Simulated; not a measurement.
# CuI (Marshite): what the settings do to the optical spectrum

Aim: to see which settings the spectrum of CuI (Marshite) depends on, and what each costs. The cell comes from an older database entry, whose edges can differ from later determinations, mostly by under a per cent.

Program: an electronic-structure code. Level of theory: DFT, PBE, plane-wave PAW, default files, scalar-relativistic, independent-particle optical response without local fields. Results are calculated unless marked as measured.

The database entry behind the starting cell differs from later determinations by our own check (about 0.15 % long (mineral sample)), so it need not match the best structure at ambient conditions.

In doubt: masses and optical values from hybrid runs of this build are listed as unsure, which bears on optical spectra.

### Step 1. The structure

It takes space group F-43m (No. 216, cubic). Conventional cell: a = 6.063 Å, b = 6.063 Å, c = 6.063 Å, α = 90.00°, β = 90.00°, γ = 90.00°. Nearest to I lie 4 Cu at 2.63 Å. Nearest to Cu lie 4 I at 2.63 Å. Farther neighbours and most contacts between anions are not listed.

### Step 2. Spectrum

The spectrum is a sum over vertical transitions between filled and empty bands at the fixed density, so many empty bands are needed.

input.yaml

```yaml
crystal:
  lattice:
    - [0.0, 3.0315, 3.0315]
    - [3.0315, 0.0, 3.0315]
    - [3.0315, 3.0315, 0.0]
  atoms:
    - { symbol: I, position: [0.0, 0.0, 0.0] }
    - { symbol: Cu, position: [0.75, 0.75, 0.75] }
kpoints:
  mp_grid: { grid: [6, 6, 6] }
scf:
  occupations: { method: fixed }
hamiltonian:
  xc: pbe
  pseudopotentials: { kind: paw }
output:
  optics:
    e_range: [0, 20]
    de: 0.05
    sigma: 0.15
    nscf_kmesh: { grid: [8, 8, 8] }
    bands: { spectra_wanted_up_to: 20 }
```

Run with:

```
> dft run input.yaml --threads 4 --pin off --max-ram 8192MiB --backend cpu --events-out ev --progress --plain --runs-dir out
```

Numbers of over 12 decimals in the logs are rounded to 6 here.

The program printed:

```text
[...]
Crystal: 2 atoms, lattice volume = 55.719 Å³
Basis set: ecut = 420 eV, 1067 PW (Γ)
Bands: 22, of which v1, the nominal top of the filled ones, is band 18 counted from 1 (17 counted from 0)
[...]
Space group: F-43m (ITA 216), of the structure as read, at distance tolerance 3.8e-5 Å
k-points: 16 of 216 (time reversal used)
[...]
preconditioner: auto → none  [insulator: Δε(μ)=1.133 eV  Ē_g=8.970 eV  n_scr=14 (ndim 8)  ℏωp=21.1 eV  f_vac=0.179  ε∞_Penn≈6.5]
[...]
SCF 1 converged in 10 iterations: F = -14138.363597 eV  dr2 = 3.02e-13
[...]
SCF converged after 10 iterations
Free energy (F): -14138.363597 eV
[...]
Fermi energy:    8.157442 eV
[...]
(head of the table of spectra)
# eps_inf(xx yy zz) = 6.799552 6.799552 6.799552
# eps_inf_bands = all
# eps_inf_summed_bands(xx yy zz) = 6.725997 6.725997 6.725997
# eps_inf_completed(xx yy zz) = 6.799552 6.799552 6.799552
# k_sum = mesh_cells
# eps2_relative_error = 0.0008
# eps_inf_relative_error = 0.0037
# f_sum_n_eff(xx yy zz) = 18.400090 18.400090 18.400090 of n_electrons = 36.000000
# f_sum_n_eff_momentum_only(xx yy zz) = 9.425935 9.425935 9.425935
# n_bands = 46
# n_bands_set_by = photon_energy
# valid_up_to_ev = 29.146534
# evaluated_top_ev = 145.100000
# all_electron_strengths = true
# band_completion = completed
# lanczos_steps = 9
# wanted_up_to_ev = 20.000000
# change_inside_cells = 0.0004 (estimated)
```

The job ended after 14 s (4 threads of Arm Neoverse V1, shared host; peak memory 0.74 GiB).

This step gave:

| Quantity | Value |
| --- | --- |
| electronic dielectric constant ε∞, mean over x, y and z (by symmetry where fewer were run) | 6.800 |
| absorption onset, first axis (α over 10⁴ cm⁻¹, or the direct gap if that lies higher) | 1.201 eV |
| main peak of Im epsilon, first axis | 6.893 eV |
| photocurrent from vertical transitions in a film 500 nm thick on a perfect mirror (two passes), AM1.5G, no front reflection, all carriers collected | 39.30 mA/cm² |
| least direct gap on the mesh | 1.121 eV |
| bands summed | 46 |
| spectra valid up to | 29.15 eV |
| program's estimate of the k-sum error in Im epsilon | 0.08 % |
| electrons in the f-sum | 18.40 |

The Im ε, any direction has structure finer than the step of the table below, so its rows give means over 0.5 eV, whole bins alone (the curve runs from 0 to 20 eV). Peaks (eV: height): 4.35: 10.5, 6.00: 10.1, 6.90: 12.5.

Im ε, any direction against photon energy; means over each step:

| photon energy (eV) | Im ε, any direction |
| --- | --- |
| 0.5 | 0 |
| 1.0 | 0.145 |
| 1.5 | 0.876 |
| 2.0 | 1.19 |
| 2.5 | 2.00 |
| 3.0 | 4.12 |
| 3.5 | 3.37 |
| 4.0 | 4.76 |
| 4.5 | 8.58 |
| 5.0 | 5.10 |
| 5.5 | 5.30 |
| 6.0 | 9.25 |
| 6.5 | 8.31 |
| 7.0 | 10.7 |
| 7.5 | 5.23 |
| 8.0 | 3.32 |
| 8.5 | 3.82 |
| 9.0 | 4.10 |
| 9.5 | 3.71 |
| 10.0 | 2.34 |
| 10.5 | 1.56 |
| 11.0 | 1.30 |
| 11.5 | 1.17 |
| 12.0 | 1.20 |
| 12.5 | 1.12 |
| 13.0 | 1.03 |
| 13.5 | 0.889 |
| 14.0 | 0.876 |
| 14.5 | 0.869 |
| 15.0 | 0.792 |
| 15.5 | 0.685 |
| 16.0 | 0.641 |
| 16.5 | 0.635 |
| 17.0 | 0.601 |
| 17.5 | 0.629 |
| 18.0 | 0.501 |
| 18.5 | 0.471 |
| 19.0 | 0.426 |
| 19.5 | 0.402 |

### Step 3. Base functional on a coarse mesh, 6×6×6

A hybrid is affordable only on a coarse mesh and without interpolation, so the base functional is run as a yardstick in that way too.

input.yaml, the sections that differ from step 2:

```yaml
kpoints:
  mp_grid: { grid: [5, 5, 5] }
scf:
  occupations: { method: fixed }
  n_extra_bands: 12
output:
  optics:
    e_range: [0, 12]
    de: 0.05
    sigma: 0.2
    nscf_kmesh: { grid: [6, 6, 6] }
    kdotp_interpolation: "off"
    bands: scf
# crystal, hamiltonian: as in step 2
```

The program printed:

```text
[...]
Crystal: 2 atoms, lattice volume = 55.719 Å³
Basis set: ecut = 420 eV, 1067 PW (Γ)
Bands: 30, of which v1, the nominal top of the filled ones, is band 18 counted from 1 (17 counted from 0)
[...]
k-points: 10 of 125 (time reversal used)
[...]
SCF 1 converged in 9 iterations: F = -14138.357354 eV  dr2 = 4.06e-12
[...]
SCF converged after 9 iterations
Free energy (F): -14138.357354 eV
[...]
Fermi energy:    8.160311 eV
[...]
(head of the table of spectra)
# eps_inf(xx yy zz) = 7.415782 7.415782 7.415782
# eps_inf_bands = summed_by_request
# eps_inf_summed_bands(xx yy zz) = 7.415782 7.415782 7.415782
# k_sum = mesh_points (output.optics.kdotp_interpolation: off)
# eps_inf_relative_error = 0.1509
# f_sum_n_eff(xx yy zz) = 11.179739 11.179739 11.179739 of n_electrons = 36.000000
# f_sum_n_eff_momentum_only(xx yy zz) = 7.935749 7.935749 7.935749
# n_bands = 30
# valid_up_to_ev = 15.254583
# evaluated_top_ev = 132.400000
# all_electron_strengths = true
```

It took 2.2 s on 4 threads; peak memory 0.33 GiB.

Numbers from this step:

```
electronic dielectric constant ε∞, mean over x, y and z (by symmetry where fewer were run) : 7.416
least direct gap on the mesh                                                               : 1.120 eV
bands summed                                                                               : 30
spectra valid up to                                                                        : 15.25 eV
electrons in the f-sum                                                                     : 11.18
```

The sum runs over mesh points 0.30 Å⁻¹ apart with no interpolation, so peaks are partly noise of the mesh and static values carry its error.

The runs together. Im ε against photon energy; read off at these points:

| photon energy (eV) | base run | base functional on a coarse mesh, 6×6×6 |
| --- | --- | --- |
| 0.50 | 0 | 2.5e-4 |
| 1.00 | 0.0505 | 2.56 |
| 1.50 | 0.905 | 0.0990 |
| 2.00 | 1.18 | 1.18 |
| 2.50 | 1.84 | 1.65 |
| 3.00 | 4.46 | 3.45 |
| 3.50 | 3.32 | 0.992 |
| 4.00 | 3.89 | 8.02 |
| 4.35 | 10.5 | 8.13 |
| 4.50 | 8.83 | 5.29 |
| 5.00 | 5.04 | 6.46 |
| 5.50 | 4.70 | 5.05 |
| 5.80 | 8.66 | 10.8 |
| 6.00 | 10.1 | 8.42 |
| 6.50 | 7.69 | 9.10 |
| 6.70 | 10.2 | 16.5 |
| 6.90 | 12.5 | 10.4 |
| 7.00 | 11.6 | 7.61 |
| 7.50 | 5.10 | 3.68 |
| 8.00 | 3.19 | 5.69 |
| 8.50 | 3.98 | 3.30 |
| 8.90 | 4.23 | 4.25 |
| 9.00 | 4.16 | 5.48 |
| 9.50 | 3.87 | 3.38 |
| 10.00 | 2.29 | 2.26 |
| 10.50 | 1.54 | 1.33 |
| 11.00 | 1.31 | 1.22 |
| 11.50 | 1.14 | 1.07 |
| 12.00 | 1.22 | 0.992 |
| 12.50 | 1.09 | - |
| 13.00 | 1.01 | - |
| 13.50 | 0.872 | - |
| 14.00 | 0.878 | - |
| 14.50 | 0.871 | - |
| 15.00 | 0.773 | - |
| 15.50 | 0.666 | - |
| 16.00 | 0.639 | - |
| 16.50 | 0.649 | - |
| 17.00 | 0.591 | - |
| 17.50 | 0.650 | - |
| 18.00 | 0.494 | - |
| 18.50 | 0.472 | - |
| 19.00 | 0.420 | - |
| 19.50 | 0.406 | - |
| 20.00 | 0.355 | - |

ε∞ goes from 6.80 to 7.42 and the least direct gap stays at 1.12 eV, in 16 % of the base run's time. The lines are 0.2 eV wide here and 0.15 eV there, which moves peaks by itself. This run lacks the estimate for the higher bands; the summed bands alone gave 6.73 in the other.

### Step 4. Hybrid HSE06

With a share of exact exchange the empty bands move up; the electron-hole attraction is still left out at this level.

This step: DFT, HSE06, plane-wave PAW, default files, scalar-relativistic, independent-particle optical response without local fields.

input.yaml, as its differences from that of step 3:

```diff
@@ -14,3 +14,3 @@
 hamiltonian:
-  xc: pbe
+  xc: hse06
   pseudopotentials: { kind: paw }
@@ -22,3 +22,2 @@
     nscf_kmesh: { grid: [6, 6, 6] }
-    kdotp_interpolation: "off"
     bands: scf
```

The program printed:

```text
[...]
Crystal: 2 atoms, lattice volume = 55.719 Å³
Basis set: ecut = 420 eV, 1067 PW (Γ)
Bands: 30, of which v1, the nominal top of the filled ones, is band 18 counted from 1 (17 counted from 0)
[...]
k-points: 10 of 125 (time reversal used)
[...]
SCF 4 converged in 4 iterations: F = -14142.445162 eV  dr2 = 1.72e-12
[...]
Free energy (F): -14142.445162 eV
[...]
Fermi energy:    7.176309 eV
[...]
(head of the table of spectra)
# eps_inf(xx yy zz) = 4.849996 4.849996 4.849996
# eps_inf_bands = summed_by_request
# eps_inf_summed_bands(xx yy zz) = 4.849996 4.849996 4.849996
# k_sum = mesh_points (a hybrid's exchange is known at the k-points alone)
# f_sum_n_eff(xx yy zz) = 12.140111 12.140111 12.140111 of n_electrons = 36.000000
# f_sum_n_eff_momentum_only(xx yy zz) = 6.890211 6.890211 6.890211
# n_bands = 30
# valid_up_to_ev = 10.490985
# evaluated_top_ev = 139.800000
# all_electron_strengths = true
```

It took 7.5 min on 4 threads; peak memory 1.4 GiB.

Read-outs, printed or worked out from the files:

```
electronic dielectric constant ε∞, mean over x, y and z (by symmetry where fewer were run) : 4.850
least direct gap on the mesh                                                               : 2.634 eV
spectra valid up to                                                                        : 10.49 eV
electrons in the f-sum                                                                     : 12.14
```

The sum runs over mesh points 0.30 Å⁻¹ apart with no interpolation, so peaks are partly noise of the mesh and static values carry its error.

The runs together. Table of Im ε by photon energy; read off at these points:

| photon energy (eV) | yardstick | hybrid HSE06 |
| --- | --- | --- |
| 0.500 | 2.5e-4 | 0 |
| 0.750 | 0.120 | 0 |
| 1.000 | 2.56 | 0 |
| 1.250 | 2.40 | 0 |
| 1.500 | 0.0990 | 0 |
| 1.750 | 0.0121 | 0 |
| 2.000 | 1.18 | 4.8e-5 |
| 2.250 | 5.10 | 0.0277 |
| 2.500 | 1.65 | 0.700 |
| 2.750 | 5.07 | 0.779 |
| 3.000 | 3.45 | 0.0381 |
| 3.250 | 3.00 | 0.00339 |
| 3.500 | 0.992 | 0.490 |
| 3.750 | 6.78 | 3.19 |
| 3.900 | 9.24 | 2.20 |
| 4.000 | 8.02 | 1.01 |
| 4.250 | 7.50 | 2.38 |
| 4.350 | 8.13 | 3.74 |
| 4.500 | 5.29 | 3.50 |
| 4.750 | 3.86 | 2.59 |
| 5.000 | 6.46 | 1.20 |
| 5.050 | 6.68 | 0.805 |
| 5.250 | 5.73 | 1.65 |
| 5.500 | 5.05 | 9.00 |
| 5.600 | 6.64 | 10.1 |
| 5.750 | 10.3 | 8.40 |
| 5.800 | 10.8 | 8.03 |
| 6.000 | 8.42 | 7.98 |
| 6.250 | 5.03 | 3.43 |
| 6.500 | 9.10 | 3.94 |
| 6.700 | 16.5 | 5.73 |
| 6.750 | 16.1 | 5.90 |
| 7.000 | 7.61 | 6.47 |
| 7.250 | 4.50 | 6.29 |
| 7.500 | 3.68 | 10.2 |
| 7.750 | 5.78 | 6.60 |
| 8.000 | 5.69 | 7.02 |
| 8.250 | 3.52 | 8.56 |
| 8.500 | 3.30 | 8.40 |
| 8.750 | 3.05 | 4.92 |
| 9.000 | 5.48 | 4.49 |
| 9.250 | 4.16 | 5.51 |
| 9.500 | 3.38 | 4.76 |
| 9.750 | 3.02 | 4.06 |
| 10.000 | 2.26 | 1.79 |
| 10.250 | 1.71 | 2.31 |
| 10.500 | 1.33 | - |
| 10.750 | 1.23 | - |
| 11.000 | 1.22 | - |
| 11.250 | 1.12 | - |
| 11.500 | 1.07 | - |
| 11.750 | 1.18 | - |
| 12.000 | 0.992 | - |

Against “base functional on a coarse mesh, 6×6×6”: ε∞ goes from 7.42 to 4.85 and the least direct gap goes from 1.12 to 2.63 eV, at 201 times that run's time.

### Step 5. Functional LDA

Another local or semilocal functional on the same cell shows how much of the result is the choice of functional.

This step: DFT, LDA, plane-wave PAW, default files, scalar-relativistic, independent-particle optical response without local fields.

input.yaml

```yaml
crystal:
  lattice:
    - [0.0, 3.0315, 3.0315]
    - [3.0315, 0.0, 3.0315]
    - [3.0315, 3.0315, 0.0]
  atoms:
    - { symbol: I, position: [0.0, 0.0, 0.0] }
    - { symbol: Cu, position: [0.75, 0.75, 0.75] }
kpoints:
  mp_grid: { grid: [6, 6, 6] }
scf:
  occupations: { method: fixed }
hamiltonian:
  xc: lda
  pseudopotentials: { kind: paw }
output:
  optics:
    e_range: [0, 20]
    de: 0.05
    sigma: 0.15
    nscf_kmesh: { grid: [8, 8, 8] }
    bands: { spectra_wanted_up_to: 20 }
```

The program printed:

```text
[...]
Crystal: 2 atoms, lattice volume = 55.719 Å³
Basis set: ecut = 420 eV, 1067 PW (Γ)
Bands: 22, of which v1, the nominal top of the filled ones, is band 18 counted from 1 (17 counted from 0)
[...]
k-points: 16 of 216 (time reversal used)
[...]
SCF 1 converged in 9 iterations: F = -13911.714482 eV  dr2 = 1.12e-13
[...]
SCF converged after 9 iterations
Free energy (F): -13911.714482 eV
[...]
Fermi energy:    7.774553 eV
[...]
(head of the table of spectra)
# eps_inf(xx yy zz) = 7.198063 7.198063 7.198063
# eps_inf_bands = all
# eps_inf_summed_bands(xx yy zz) = 7.124041 7.124041 7.124041
# eps_inf_completed(xx yy zz) = 7.198063 7.198063 7.198063
# k_sum = mesh_cells
# eps2_relative_error = 0.0009
# eps_inf_relative_error = 0.0037
# f_sum_n_eff(xx yy zz) = 18.448448 18.448448 18.448448 of n_electrons = 36.000000
# f_sum_n_eff_momentum_only(xx yy zz) = 9.446060 9.446060 9.446060
# n_bands = 46
# n_bands_set_by = photon_energy
# valid_up_to_ev = 29.095451
# evaluated_top_ev = 144.250000
# all_electron_strengths = true
# band_completion = completed
# lanczos_steps = 9
# wanted_up_to_ev = 20.000000
# change_inside_cells = 0.0003 (estimated)
```

It took 14 s on 4 threads; peak memory 0.74 GiB.

Read-outs, printed or worked out from the files:

* electronic dielectric constant ε∞, mean over x, y and z (by symmetry where fewer were run): 7.198
* absorption onset, first axis (α over 10⁴ cm⁻¹, or the direct gap if that lies higher): 1.020 eV
* main peak of Im epsilon, first axis: 6.787 eV
* photocurrent from vertical transitions in a film 500 nm thick on a perfect mirror (two passes), AM1.5G, no front reflection, all carriers collected: 46.65 mA/cm²
* least direct gap on the mesh: 0.9366 eV
* bands summed: 46
* spectra valid up to: 29.10 eV
* program's estimate of the k-sum error in Im epsilon: 0.09 %
* electrons in the f-sum: 18.45

The Im ε has structure finer than the step of the table below, so its rows give means over 1 eV, whole bins alone (the curve runs from 0 to 20 eV). Peaks (eV: height): base run 4.3: 10.5, 6.0: 10.1, 6.9: 12.5; functional LDA 2.9: 4.81, 4.3: 11.1, 6.0: 10.3, 6.8: 12.6.

The runs together. Im ε against photon energy; means over each step:

| photon energy (eV) | base run | functional LDA |
| --- | --- | --- |
| 1 | 0.266 | 0.515 |
| 2 | 1.24 | 1.52 |
| 3 | 3.55 | 3.93 |
| 4 | 5.66 | 6.16 |
| 5 | 5.45 | 5.46 |
| 6 | 8.03 | 8.62 |
| 7 | 9.13 | 8.85 |
| 8 | 3.71 | 3.62 |
| 9 | 4.02 | 3.88 |
| 10 | 2.45 | 2.26 |
| 11 | 1.30 | 1.26 |
| 12 | 1.17 | 1.12 |
| 13 | 1.02 | 0.959 |
| 14 | 0.871 | 0.866 |
| 15 | 0.798 | 0.775 |
| 16 | 0.644 | 0.648 |
| 17 | 0.624 | 0.620 |
| 18 | 0.519 | 0.521 |
| 19 | 0.432 | 0.432 |

ε∞ goes from 6.80 to 7.20, the least direct gap goes from 1.12 to 0.937 eV, the onset goes from 1.20 to 1.02 eV and the main peak goes from 6.89 to 6.79 eV, at about the same cost.

[end of part 1 of 2]

[Logs are printed without paths, hosts, clocks, repeated set-up lines and the standing remarks that a program may print on its own settings, such as how far it seeks lower states.]

[Hosts, paths, dates, database ids (printed as entryN), source tags and the programs' standing remarks are cut or masked in the printed files.]
